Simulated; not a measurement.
# The complex V_C-H in SiC (F-43m) at charge 0

Wanted: the geometry of V_C-H at charge 0 in SiC (F-43m), and the states that it brings. We take a cell of 54 host atoms with 1 C taken out and 1 H put in.

Program: an electronic-structure code. Level of theory: plane-wave PAW DFT, r2SCAN; relaxation and single points of a defect supercell. Results are calculated unless marked as measured.

## (1) The starting structure

The cell holds 54 atoms: 27 Si, 26 C and 1 H. Cell: a = 9.242 Å, b = 9.242 Å, c = 9.242 Å, α = 60.0°, β = 60.0°, γ = 60.0°. It derives from SiC (space group F-43m). Nearest the centre at fractional (0.417, 0.417, 0.417): H54 at 0.19 Å, Si28 at 1.89 Å, Si32 at 1.89 Å, Si44 at 1.89 Å, Si27 at 1.89 Å, C45 at 3.08 Å, C33 at 3.08 Å, C16 at 3.08 Å.

As a file:

```xyz
54
Lattice="0.0000 6.5349 6.5349 6.5349 0.0000 6.5349 6.5349 6.5349 0.0000" Properties=species:S:1:pos:R:3 pbc="T T T"
Si    0.0000    0.0000    0.0000
C     1.0891    1.0891    1.0891
Si    2.1783    2.1783    0.0000
C     3.2674    3.2674    1.0891
Si    4.3566    4.3566    0.0000
C     5.4457    5.4457    1.0891
Si    2.1783    0.0000    2.1783
C     3.2674    1.0891    3.2674
Si    4.3566    2.1783    2.1783
C     5.4457    3.2674    3.2674
Si    6.5349    4.3566    2.1783
C     7.6240    5.4457    3.2674
Si    4.3566    0.0000    4.3566
C     5.4457    1.0891    5.4457
Si    6.5349    2.1783    4.3566
C     7.6240    3.2674    5.4457
Si    8.7132    4.3566    4.3566
C     9.8023    5.4457    5.4457
Si    0.0000    2.1783    2.1783
C     1.0891    3.2674    3.2674
Si    2.1783    4.3566    2.1783
C     3.2674    5.4457    3.2674
Si    4.3566    6.5349    2.1783
C     5.4457    7.6240    3.2674
Si    2.1783    2.1783    4.3566
C     3.2674    3.2674    5.4457
Si    4.3566    4.3566    4.3566
Si    6.5349    6.5349    4.3566
C     7.6240    7.6240    5.4457
Si    4.3566    2.1783    6.5349
C     5.4457    3.2674    7.6240
Si    6.5349    4.3566    6.5349
C     7.6240    5.4457    7.6240
Si    8.7132    6.5349    6.5349
C     9.8023    7.6240    7.6240
Si    0.0000    4.3566    4.3566
C     1.0891    5.4457    5.4457
Si    2.1783    6.5349    4.3566
C     3.2674    7.6240    5.4457
Si    4.3566    8.7132    4.3566
C     5.4457    9.8023    5.4457
Si    2.1783    4.3566    6.5349
C     3.2674    5.4457    7.6240
Si    4.3566    6.5349    6.5349
C     5.4457    7.6240    7.6240
Si    6.5349    8.7132    6.5349
C     7.6240    9.8023    7.6240
Si    4.3566    4.3566    8.7132
C     5.4457    5.4457    9.8023
Si    6.5349    6.5349    8.7132
C     7.6240    7.6240    9.8023
Si    8.7132    8.7132    8.7132
C     9.8023    9.8023    9.8023
H     5.5542    5.5542    5.3373
```

Screening for the image-charge correction: ε∞ = 7.06, ε0 = 10.43, computed on the host (DFPT, PBEsol, on the r2SCAN cell), and a cell off the functional's own equilibrium shifts the ionic part.

The cell's shortest repeat is 9.2 Å.

The run is spin-polarised, with the moment locked to 1 μB.

## (2) Geometry, r2SCAN

Random displacements of about 0.05 Å break the site symmetry at the start, so that the relaxation can reach a distorted minimum if there is one. Forces are taken on a 2×2×2 shifted mesh. The electron count is odd, so at least one spin is unpaired; this run locks the moment at 1 μB.

File q0_M1.relax/input.yaml:

```yaml
crystal:
  lattice:
    - [0.0, 2.17829624, 2.17829624]
    - [2.17829624, 0.0, 2.17829624]
    - [2.17829624, 2.17829624, 0.0]
  atoms:
    - { symbol: Si, position: [0.0, 0.0, 0.0] }
    - { symbol: C, position: [0.25, 0.25, 0.25] }
  supercell: [3, 3, 3]
  defects:
    - { vacancy: 27 }
    - { interstitial: { symbol: H, position: [0.408371, 0.408371, 0.441553] } }
basis:
  ecutwfc: 500
  xc_grid: 2
hamiltonian:
  xc: r2scan
  pseudopotentials: { kind: paw, paw: { folder: soft_1 } }
kpoints:
  mp_grid: { grid: [2, 2, 2], shift: [0.5, 0.5, 0.5] }
magnetization:
  spin_polarized: true
  initial_magnetization: 1
  spin_locking: { lock_magnetization: hard }
scf:
  occupations: { method: fixed }
  max_iter: 100
output:
  forces: true
  charged_corrections:
    epsilon: 7.06
    static_epsilon: 10.43
    defect_position: [0.416667, 0.416667, 0.416667]
relax:
  f_tol: 0.02
  max_steps: 80
  random_displacement: { amplitude: 0.05, seed: 637 }
checkpoint:
  write: "../q0_M1.relax.run"
  compress: false
  write_wavefunctions: true
  write_every: 100000
```

Command:

```sh
$ dft run input.yaml --threads 4 --pin off --max-ram 7536MiB --backend cpu --events-out ev --progress --plain --runs-dir out
```

Numbers of over 12 decimals in the logs are rounded to 6 here.

The log of the run:

```text
[... repeated set-up lines and file paths are left out, and long positions are rounded to six places ...]
Warning: This run holds its total moment fixed (magnetization.spin_locking.lock_magnetization: hard) and mixes its density by anderson or broyden (scf.mixing.algorithm, typed or taken by auto). [...]
Engine: dft, aarch64-unknown-linux-gnu
Pseudopotentials: kind: paw
Pseudopotential: Si, paw, valence charge 4, recommended cutoff 500 eV (meta_gga), soft_1/Si.paw
Pseudopotential: C, paw, valence charge 4, recommended cutoff 500 eV (meta_gga), soft_1/C.paw
Pseudopotential: H, paw, valence charge 1, recommended cutoff 500 eV (meta_gga), soft_1/H.paw
Functional definition: r2SCAN
  parameter k0 = 0.174
  parameter k1 = 0.065
  parameter a1 = 4.9479
  exchange = r2scan_x(k0 = k0, k1 = k1, a1 = a1)
  correlation = r2scan_c
Crystal: 54 atoms, lattice volume = 558.142 Å³
Basis set: ecut = 500 eV, 14163 PW (Γ), exchange–correlation on 144×144×144 points (8 copies of the dense FFT grid, shifted against one another)
Bands: 161, of which v1, the nominal top of the filled ones, is band 107 counted from 1 (106 counted from 0)
Symmetry: 1 space group operations
k-points: 4 of 8 (time reversal used)
Non-local potential: Si, projectors of the file, l = 0: 2, l = 1: 2, l = 2: 1
Non-local potential: C, projectors of the file, l = 0: 2, l = 1: 2, l = 2: 1
Non-local potential: H, projectors of the file, l = 0: 2, l = 1: 1
PAW form: soft (Blöchl's): semilocal exchange-correlation on the pseudo side does not see the compensation charge
PAW frozen core: Si, regenerated for the run's functional (the file was generated under x = pbe(κ = 0.804, μ = 0.219515), c = pbe(β = 0.066725))
PAW frozen core: C, regenerated for the run's functional (the file was generated under x = pbe(κ = 0.804, μ = 0.219515), c = pbe(β = 0.066725))
PAW one-centre angular grid: Si, 302 points (default); XC on 160 Gauss nodes
PAW one-centre angular grid: C, 302 points (default); XC on 219 of its mesh's 2255 points in the sphere
PAW one-centre angular grid: H, 302 points (default); XC on 160 Gauss nodes
Initial density: superposition of atomic densities (chi_scale 0.1, normalization cell)
Starting moments: Σ|m| = 1 μB on 54 of 54 sites
Initial wavefunctions: pseudopotential atomic-orbital guess
Functional: x = r2scan, c = r2scan; τ floored in thin density (d = 2e-4 eV/Å³)
SCF iter   1: F=—  HF=-23858.468482 eV  |F-HF|=—  |Δ(HF+E_count)|=         —  Δρ=7.17e-2 (↑7.09e-2 ↓7.17e-2)  dr2=1.43e2  dr2_τ=3.67e0  dr2_m=3.01e-2  M=1.000 μB ∫|m|=1.000 μB  β_m=1.20  ethr=3.10e-3  ⟨swp⟩=5.0  Hψ=4498  notcnv=0  defer=412
preconditioner: auto → Resta (q_TF=auto, 2.324 Å⁻¹)  ε∞=3.9  [insulator: Δε(μ)=0.051 eV  Ē_g=13.570 eV  n_scr=112 (ndim 8)  ℏωp=22.9 eV  f_vac=0.000  ε∞_Penn≈3.9]
spin=Collinear: Resta preconditioning applied to the charge; magnetization (m = ρ↑ − ρ↓) channel mixes plain (no charge-response kernel on spin).
SCF iter   2: F=—  HF=-23830.451134 eV  |F-HF|=—  |Δ(HF+E_count)|=    2.80e1  Δρ=4.13e-2 (↑4.13e-2 ↓4.11e-2)  dr2=4.60e1  dr2_τ=1.93e-1  dr2_m=3.72e-3  M=1.000 μB ∫|m|=1.077 μB  β_m=1.20  ethr=3.10e-3  ⟨swp⟩=3.0  Hψ=2258  notcnv=0  defer=418  κ⁻¹=1.0e0(r=1)
SCF iter   3: F=—  HF=-23821.839251 eV  |F-HF|=—  |Δ(HF+E_count)|=    8.61e0  Δρ=1.57e-2 (↑1.57e-2 ↓1.57e-2)  dr2=3.86e0  dr2_τ=1.71e-2  dr2_m=1.23e-3  M=1.000 μB ∫|m|=1.341 μB  β_m=1.20  ethr=3.10e-3  ⟨swp⟩=3.0  Hψ=2259  notcnv=0  defer=418  κ⁻¹=5.9e-2(r=2)
SCF iter   4: F=—  HF=-23822.208060 eV  |F-HF|=—  |Δ(HF+E_count)|=   3.69e-1  Δρ=1.04e-2 (↑1.04e-2 ↓1.04e-2)  dr2=1.44e0  dr2_τ=7.32e-3  dr2_m=1.11e-3  M=1.000 μB ∫|m|=1.506 μB  β_m=1.20  ethr=1.81e-3  ⟨swp⟩=3.0  Hψ=2008  notcnv=0  defer=416  κ⁻¹=3.7e-3(r=3)
SCF iter   5: F=—  HF=-23822.455640 eV  |F-HF|=—  |Δ(HF+E_count)|=   2.48e-1  Δρ=1.38e-3 (↑1.33e-3 ↓1.38e-3)  dr2=3.55e-2  dr2_τ=4.11e-4  dr2_m=9.96e-4  M=1.000 μB ∫|m|=1.809 μB  β_m=1.20  ethr=6.75e-4  ⟨swp⟩=3.0  Hψ=1586  notcnv=0  defer=418  κ⁻¹=8.7e-5(r=4)
SCF iter   6: F=—  HF=-23822.464997 eV  |F-HF|=—  |Δ(HF+E_count)|=   9.36e-3  Δρ=8.39e-4 (↑7.63e-4 ↓8.39e-4)  dr2=1.22e-2  dr2_τ=6.53e-5  dr2_m=2.49e-4  M=1.000 μB ∫|m|=1.785 μB  β_m=1.20  ethr=1.67e-5  ⟨swp⟩=3.6  Hψ=1895  notcnv=0  defer=420  κ⁻¹=6.7e-5(r=5)
SCF iter   7: F=—  HF=-23822.471900 eV  |F-HF|=—  |Δ(HF+E_count)|=   6.90e-3  Δρ=4.15e-4 (↑3.65e-4 ↓4.15e-4)  dr2=1.89e-3  dr2_τ=1.35e-5  dr2_m=1.13e-4  M=1.000 μB ∫|m|=1.820 μB  β_m=1.20  ethr=5.72e-6  ⟨swp⟩=4.0  Hψ=2443  notcnv=0  defer=420  κ⁻¹=9.7e-6(r=6)
SCF iter   8: F=—  HF=-23822.473568 eV  |F-HF|=—  |Δ(HF+E_count)|=   1.67e-3  Δρ=2.49e-4 (↑2.06e-4 ↓2.49e-4)  dr2=7.82e-4  dr2_τ=3.21e-6  dr2_m=4.57e-5  M=1.000 μB ∫|m|=1.864 μB  β_m=1.20  ethr=8.86e-7  ⟨swp⟩=3.0  Hψ=2724  notcnv=0  defer=420  κ⁻¹=2.7e-6(r=7)
SCF iter   9: F=—  HF=-23822.474420 eV  |F-HF|=—  |Δ(HF+E_count)|=   8.53e-4  Δρ=8.77e-5 (↑8.77e-5 ↓8.30e-5)  dr2=1.46e-4  dr2_τ=6.75e-7  dr2_m=1.76e-6  M=1.000 μB ∫|m|=1.910 μB  β_m=1.20  ethr=3.67e-7  ⟨swp⟩=3.0  Hψ=2432  notcnv=0  defer=420  κ⁻¹=8.6e-7(r=8)
SCF iter  10: F=—  HF=-23822.474464 eV  |F-HF|=—  |Δ(HF+E_count)|=   4.39e-5  Δρ=4.53e-5 (↑4.51e-5 ↓4.53e-5)  dr2=3.45e-5  dr2_τ=9.45e-8  dr2_m=5.52e-7  M=1.000 μB ∫|m|=1.917 μB  β_m=1.20  ethr=6.87e-8  ⟨swp⟩=3.0  Hψ=2283  notcnv=0  defer=420  κ⁻¹=4.1e-7(r=8)
SCF iter  11: F=—  HF=-23822.474479 eV  |F-HF|=—  |Δ(HF+E_count)|=   1.49e-5  Δρ=2.32e-5 (↑2.17e-5 ↓2.32e-5)  dr2=9.07e-6  dr2_τ=2.58e-8  dr2_m=2.59e-7  M=1.000 μB ∫|m|=1.915 μB  β_m=1.20  ethr=4.69e-9  ⟨swp⟩=5.0  Hψ=4311  notcnv=0  κ⁻¹=1.9e-6(r=8)
SCF iter  12: F=—  HF=-23822.474485 eV  |F-HF|=—  |Δ(HF+E_count)|=   5.93e-6  Δρ=9.21e-6 (↑7.87e-6 ↓9.21e-6)  dr2=1.24e-6  dr2_τ=5.95e-9  dr2_m=1.04e-7  M=1.000 μB ∫|m|=1.913 μB  β_m=1.20  ethr=4.26e-9  ⟨swp⟩=4.8  Hψ=3912  notcnv=0  κ⁻¹=4.8e-7(r=8)
SCF iter  13: F=-23822.474487 eV  HF=-23822.474487 eV  |F-HF|=2.42e-7  |Δ(HF+E_count)|=   1.83e-6  Δρ=5.26e-6 (↑4.78e-6 ↓5.26e-6)  dr2=3.73e-7  dr2_τ=1.65e-9  dr2_m=4.56e-8  M=1.000 μB ∫|m|=1.912 μB  ethr=5.84e-10  ⟨swp⟩=4.0  Hψ=3661  notcnv=0
SCF 1 converged in 13 iterations: F = -23822.474487 eV  dr2 = 3.73e-7
  greatest PAW one-centre occupation: 0.667 electrons in one spin orbital (limit 2), on the C atom at site 28 (counted from 0), in its partial waves of l = 0
relax step   1: F+E_penalty+E_count = -23822.47448708 eV  Δ(F+E_penalty+E_count) = +0.000e0 eV  max|allowed force component| = 1.947e0 eV/Å  Δτ_max = 0.0000 Å  (13 SCF iters, dr2 threshold 1.00e-5 eV, accepted)
[... the SCF cycles and remarks between the steps are left out from here to the last step ...]
[...]
relax step   9: F+E_penalty+E_count = -23824.94998338 eV  Δ(F+E_penalty+E_count) = -4.773e-2 eV  max|allowed force component| = 3.360e-1 eV/Å  Δτ_max = 0.0713 Å  (7 SCF iters, dr2 threshold 4.35e-5 eV, accepted)
relax step  10: F+E_penalty+E_count = -23825.01596463 eV  Δ(F+E_penalty+E_count) = -6.598e-2 eV  max|allowed force component| = 3.836e-1 eV/Å  Δτ_max = 0.2000 Å  (7 SCF iters, dr2 threshold 1.00e-4 eV, accepted)
relax step  11: F+E_penalty+E_count = -23825.08952491 eV  Δ(F+E_penalty+E_count) = -7.356e-2 eV  max|allowed force component| = 2.362e-1 eV/Å  Δτ_max = 0.1951 Å  (7 SCF iters, dr2 threshold 1.00e-4 eV, accepted)
relax step  12: F+E_penalty+E_count = -23825.13765971 eV  Δ(F+E_penalty+E_count) = -4.813e-2 eV  max|allowed force component| = 2.427e-1 eV/Å  Δτ_max = 0.1990 Å  (8 SCF iters, dr2 threshold 2.12e-5 eV, accepted)
relax step  13: F+E_penalty+E_count = -23825.15546398 eV  Δ(F+E_penalty+E_count) = -1.780e-2 eV  max|allowed force component| = 2.336e-1 eV/Å  Δτ_max = 0.1385 Å  (8 SCF iters, dr2 threshold 2.23e-5 eV, accepted)
relax step  14: F+E_penalty+E_count = -23825.15986864 eV  Δ(F+E_penalty+E_count) = -4.405e-3 eV  max|allowed force component| = 1.930e-1 eV/Å  Δτ_max = 0.0361 Å  (6 SCF iters, dr2 threshold 5.05e-5 eV, accepted)
relax step  15: F+E_penalty+E_count = -23825.16472751 eV  Δ(F+E_penalty+E_count) = -4.859e-3 eV  max|allowed force component| = 9.430e-2 eV/Å  Δτ_max = 0.0264 Å  (6 SCF iters, dr2 threshold 2.54e-5 eV, accepted)
relax step  16: F+E_penalty+E_count = -23825.16526154 eV  Δ(F+E_penalty+E_count) = -5.340e-4 eV  max|allowed force component| = 6.039e-2 eV/Å  Δτ_max = 0.0090 Å  (7 SCF iters, dr2 threshold 2.12e-6 eV, accepted)
relax step  17: F+E_penalty+E_count = -23825.16579551 eV  Δ(F+E_penalty+E_count) = -5.340e-4 eV  max|allowed force component| = 3.384e-3 eV/Å  Δτ_max = 0.0039 Å  (6 SCF iters, dr2 threshold 8.71e-7 eV, accepted)
iter 1 solved again at ethr=4.73e-11 eV; its pass at ethr=3.10e-3 eV (dr2=1.01e-7 eV) is discarded
SCF iter   1: F=—  HF=-23825.165795 eV  |F-HF|=—  |Δ(HF+E_count)|=         —  Δρ=2.47e-6 (↑2.32e-6 ↓2.47e-6)  dr2=1.01e-7  dr2_τ=4.17e-10  dr2_m=1.19e-9  M=1.000 μB ∫|m|=1.148 μB  β_m=1.20  ethr=4.73e-11  ⟨swp⟩=1.0  Hψ=3040  notcnv=0  defer=419
SCF iter   2: F=-23825.165796 eV  HF=-23825.165796 eV  |F-HF|=1.53e-8  |Δ(HF+E_count)|=   1.46e-8  Δρ=1.73e-6 (↑1.71e-6 ↓1.73e-6)  dr2=5.13e-8  dr2_τ=2.17e-10  dr2_m=5.65e-11  M=1.000 μB ∫|m|=1.148 μB  ethr=4.69e-11  ⟨swp⟩=2.0  Hψ=3038  notcnv=0
SCF 18 converged in 2 iterations: F = -23825.165796 eV  dr2 = 5.13e-8
relax step  18: F+E_penalty+E_count = -23825.16579552 eV  Δ(F+E_penalty+E_count) = -1.426e-8 eV  max|allowed force component| = 3.364e-3 eV/Å  Δτ_max = 0.0000 Å  (2 SCF iters, accepted)
NSCF: frozen V_eff on 4 k-points
the band table was solved once a step of the walk had ended and its energy, with any forces and stress, was formed, with the checks that follow a solve (7461 applications of the Hamiltonian). They found nothing against the state; [...]
iter 1 solved again at ethr=2.40e-11 eV; its pass at ethr=3.10e-3 eV (dr2=5.10e-8 eV) is discarded
SCF iter   1: F=—  HF=-23825.165796 eV  |F-HF|=—  |Δ(HF+E_count)|=         —  Δρ=1.73e-6 (↑1.71e-6 ↓1.73e-6)  dr2=5.10e-8  dr2_τ=2.17e-10  dr2_m=5.78e-11  M=1.000 μB ∫|m|=1.148 μB  β_m=1.20  ethr=2.40e-11  ⟨swp⟩=1.0  Hψ=3600  notcnv=0
SCF iter   2: F=-23825.165796 eV  HF=-23825.165796 eV  |F-HF|=1.18e-8  |Δ(HF+E_count)|=   9.01e-9  Δρ=1.29e-6 (↑1.28e-6 ↓1.29e-6)  dr2=2.78e-8  dr2_τ=1.16e-10  dr2_m=7.24e-12  M=1.000 μB ∫|m|=1.148 μB  ethr=2.40e-11  ⟨swp⟩=3.0  Hψ=2740  notcnv=0
SCF 19 converged in 2 iterations: F = -23825.165796 eV  dr2 = 2.78e-8
NSCF: frozen V_eff on 4 k-points
the band table was solved once a step of the walk had ended and its energy, with any forces and stress, was formed, with the checks that follow a solve (4817 applications of the Hamiltonian). They found nothing against the state; [...]
SCF converged after 2 iterations
Stability not checked: this state was not tested for a lower state beside it, because the mixer in use, unlike msr1, does not test its closes by its own steps (another_mixer; see scf.mixing.algorithm and scf.lower_state_search)
Magnetization: 1.0000 μB (107.0000 up, 106.0000 down)
Absolute magnetization: 1.1509 μB (∫|ρ↑−ρ↓|, with the PAW one-centre terms)
Spin contamination: 0.0093 ħ² per cell (⟨S²⟩ above its minimum at these occupations)
Per-site moments (μB) at R_I (Å): [(0.000250681, 0.777561), (-0.000700427, 0.776258), (0.00303309, 0.772641), [... 51 left out ...]
Free energy (F): -23825.165796 eV
Harris-Foulkes:  -23825.165796 eV  (|F-HF|=1.18e-8)
Internal energy: -23825.165796 eV  (E = F + TS)
E sigma→0 (E₀):  -23825.165796 eV
Fermi energy:    11.268405 (↑ 11.268405, ↓ 9.872926) eV
--- Per-component energies (eV) ---
  E_band       = 660.860180
  E_kinetic    = 3533.891841
  E_local      = -2581.455002  (includes V_loc(G=0)·N_el)
  E_nonlocal   = 1166.531409
  E_hartree    = 884.765018
  E_xc         = -2699.107673
  E_vxc        = -3126.870389  (∫ρ·V_xc dr)
  E_paw        = -16636.707610  (= ΣΔE_a)
  E_vpaw       = -246.041605  (= ΣTr[D̂ρ^β])
  E_aug_tail   = 0.000312  (compensation charges beyond the density's cutoff)
  E_vtau       = 145.273546  (kinetic-family band-sum trace: ∫τ·v_τ [+ j·A + Jᵃ·Aᵃ] dr)
  E_ewald      = -7490.376275
  E_core_change = -2.707815  (= ΣΔE_core)
  E_smearing   = -0.000000  (= −TS)
  E_closure    = -0.000000  (closes the sum)
  Σ components = -23825.165796   (vs F -23825.165796, Δ=0.00e0)
--- Forces (eV/Å), atoms counted from 1 ---
  atom   1  Si    -0.00027989     0.00002139     0.00040669
  atom   2  C     -0.00001324    -0.00071796     0.00050635
  [... 9 atoms left out ...]
  atom  12  C     -0.00102469     0.00006038     0.00123442
  [... 3 atoms left out ...]
  atom  16  C      0.00055683    -0.00017224     0.00018580
  [... 10 atoms left out ...]
  atom  27  Si     0.00294937     0.00033469     0.00165397
  atom  28  Si     0.00084006    -0.00050810    -0.00242454
  atom  29  C     -0.00082510    -0.00076325     0.00052400
  [... 2 atoms left out ...]
  atom  32  Si    -0.00038062     0.00204649    -0.00068201
  atom  33  C     -0.00122332     0.00185567    -0.00109385
  [... 10 atoms left out ...]
  atom  44  Si     0.00240403     0.00032423    -0.00237684
  atom  45  C     -0.00017197    -0.00034349    -0.00048899
  [... 8 atoms left out ...]
  atom  54  H     -0.00208223    -0.00027754     0.00340102
  max |Σ_I F_I| component: 4.38e-3 eV/Å
--- Band table (eV; the first three rows and the last of 8) ---
  k-point 0 ↑: bands = ["-6.7774", "-5.6968", "-5.0597", "-5.0282", [... 153 left out ...] "17.7658", "17.8289", "18.1228", "18.2264"]
  k-point 1 ↑: bands = ["-6.4171", "-6.0391", "-5.6842", "-5.3656", [... 153 left out ...] "17.8424", "17.9056", "17.9394", "18.0565"]
  [... further k-points left out ...]
--- Relaxed structure (18 steps of the walk, 18 accepted, 0 SCFs on fresh bases) ---
  F+E_penalty+E_count = -23825.16579552 eV   max|allowed force component| = 3.364e-3 eV/Å
  atoms:
    - { symbol: Si, position: [-0.002427, 0.003148, -0.001463] }
    - { symbol: C, position: [0.082081, 0.084565, 0.082974] }
    [... 9 atoms left out ...]
    - { symbol: C, position: [0.081933, 0.417862, 0.750277] }
    [... 3 atoms left out ...]
    - { symbol: C, position: [0.078418, 0.751505, 0.415401] }
    [... 10 atoms left out ...]
    - { symbol: Si, position: [0.325748, 0.356615, 0.327840] }
    - { symbol: Si, position: [0.331873, 0.327003, 0.680347] }
    - { symbol: C, position: [0.415254, 0.417896, 0.754108] }
    [... 2 atoms left out ...]
    - { symbol: Si, position: [0.326732, 0.657880, 0.326352] }
    - { symbol: C, position: [0.414372, 0.742637, 0.415234] }
    [... 10 atoms left out ...]
    - { symbol: Si, position: [0.679086, 0.328808, 0.332303] }
    - { symbol: C, position: [0.753290, 0.418200, 0.416331] }
    [... 8 atoms left out ...]
    - { symbol: H, position: [0.489119, 0.344259, 0.491179] }
```

The job ended after 15 min (4 threads of Arm Neoverse V1, shared host; peak memory 3.2 GiB; 60 min of CPU time).

The steps of the relaxation:

| step | energy less that of the first step (eV) | largest force component (eV/Å) |
| --- | --- | --- |
| 1 | 0.0000 | 1.9469 |
| 2 | -1.3787 | 1.1603 |
| 3 | -1.9135 | 0.8113 |
| 4 | -2.1826 | 0.6262 |
| 5 | -2.3071 | 0.8531 |
| 6 | -2.3839 | 0.2883 |
| 7 | -2.4242 | 0.1923 |
| 8 | -2.4278 | 0.3126 |
| 9 | -2.4755 | 0.3360 |
| 10 | -2.5415 | 0.3836 |
| 11 | -2.6150 | 0.2362 |
| 12 | -2.6632 | 0.2427 |
| 13 | -2.6810 | 0.2336 |
| 14 | -2.6854 | 0.1930 |
| 15 | -2.6902 | 0.0943 |
| 16 | -2.6908 | 0.0604 |
| 17 | -2.6913 | 0.0034 |
| 18 | -2.6913 | 0.0034 |

The atoms that moved most (Å, from the sites as typed, ahead of the random displacement, the mean shift of all atoms taken out):

```
atom      dx      dy      dz  length
 H54  -0.099   0.854   0.106   0.866
Si32  -0.108  -0.087  -0.103   0.173
Si27   0.111  -0.084   0.100   0.171
Si28   0.043   0.082  -0.054   0.107
Si44  -0.041   0.076   0.049   0.099
 C33  -0.062  -0.023  -0.066   0.093
 C22   0.066  -0.023   0.060   0.092
Si15   0.017  -0.057  -0.018   0.062
```

The largest force component ends at 0.0034 eV/Å, within the tolerance of 0.02 eV/Å. The energy fell by 2.69 eV, counted from the randomly displaced start.

Neighbours of the ideal centre at the end:

| atom | distance (Å) |
| --- | --- |
| H54 | 0.960 |
| Si27 | 1.816 |
| Si32 | 1.827 |
| Si44 | 1.980 |
| Si28 | 1.990 |
| C22 | 2.986 |
| C33 | 2.995 |
| C43 | 3.085 |
| C12 | 3.088 |
| C26 | 3.100 |
| C39 | 3.106 |
| C10 | 3.109 |
| C31 | 3.109 |
| C16 | 3.110 |
| C45 | 3.117 |
| C29 | 3.118 |

Neighbours of the added atoms: H54: Si28 1.61, Si44 1.62, C29 2.52 Å.

(Part 1 of 2 ends here.)

[Logs are printed without paths, hosts, clocks, repeated set-up lines and the standing remarks that a program may print on its own settings, such as how far it seeks lower states.]

[Hosts, paths, dates, database ids (printed as entryN), source tags and the programs' standing remarks are cut or masked in the printed files.]

[A defect's name tells the site on which it was built; relaxed atoms can leave that site.]

[For some hosts the program warned that the k-mesh of the response run may be too coarse for force constants and the static dielectric constant; such warnings are not shown here.]
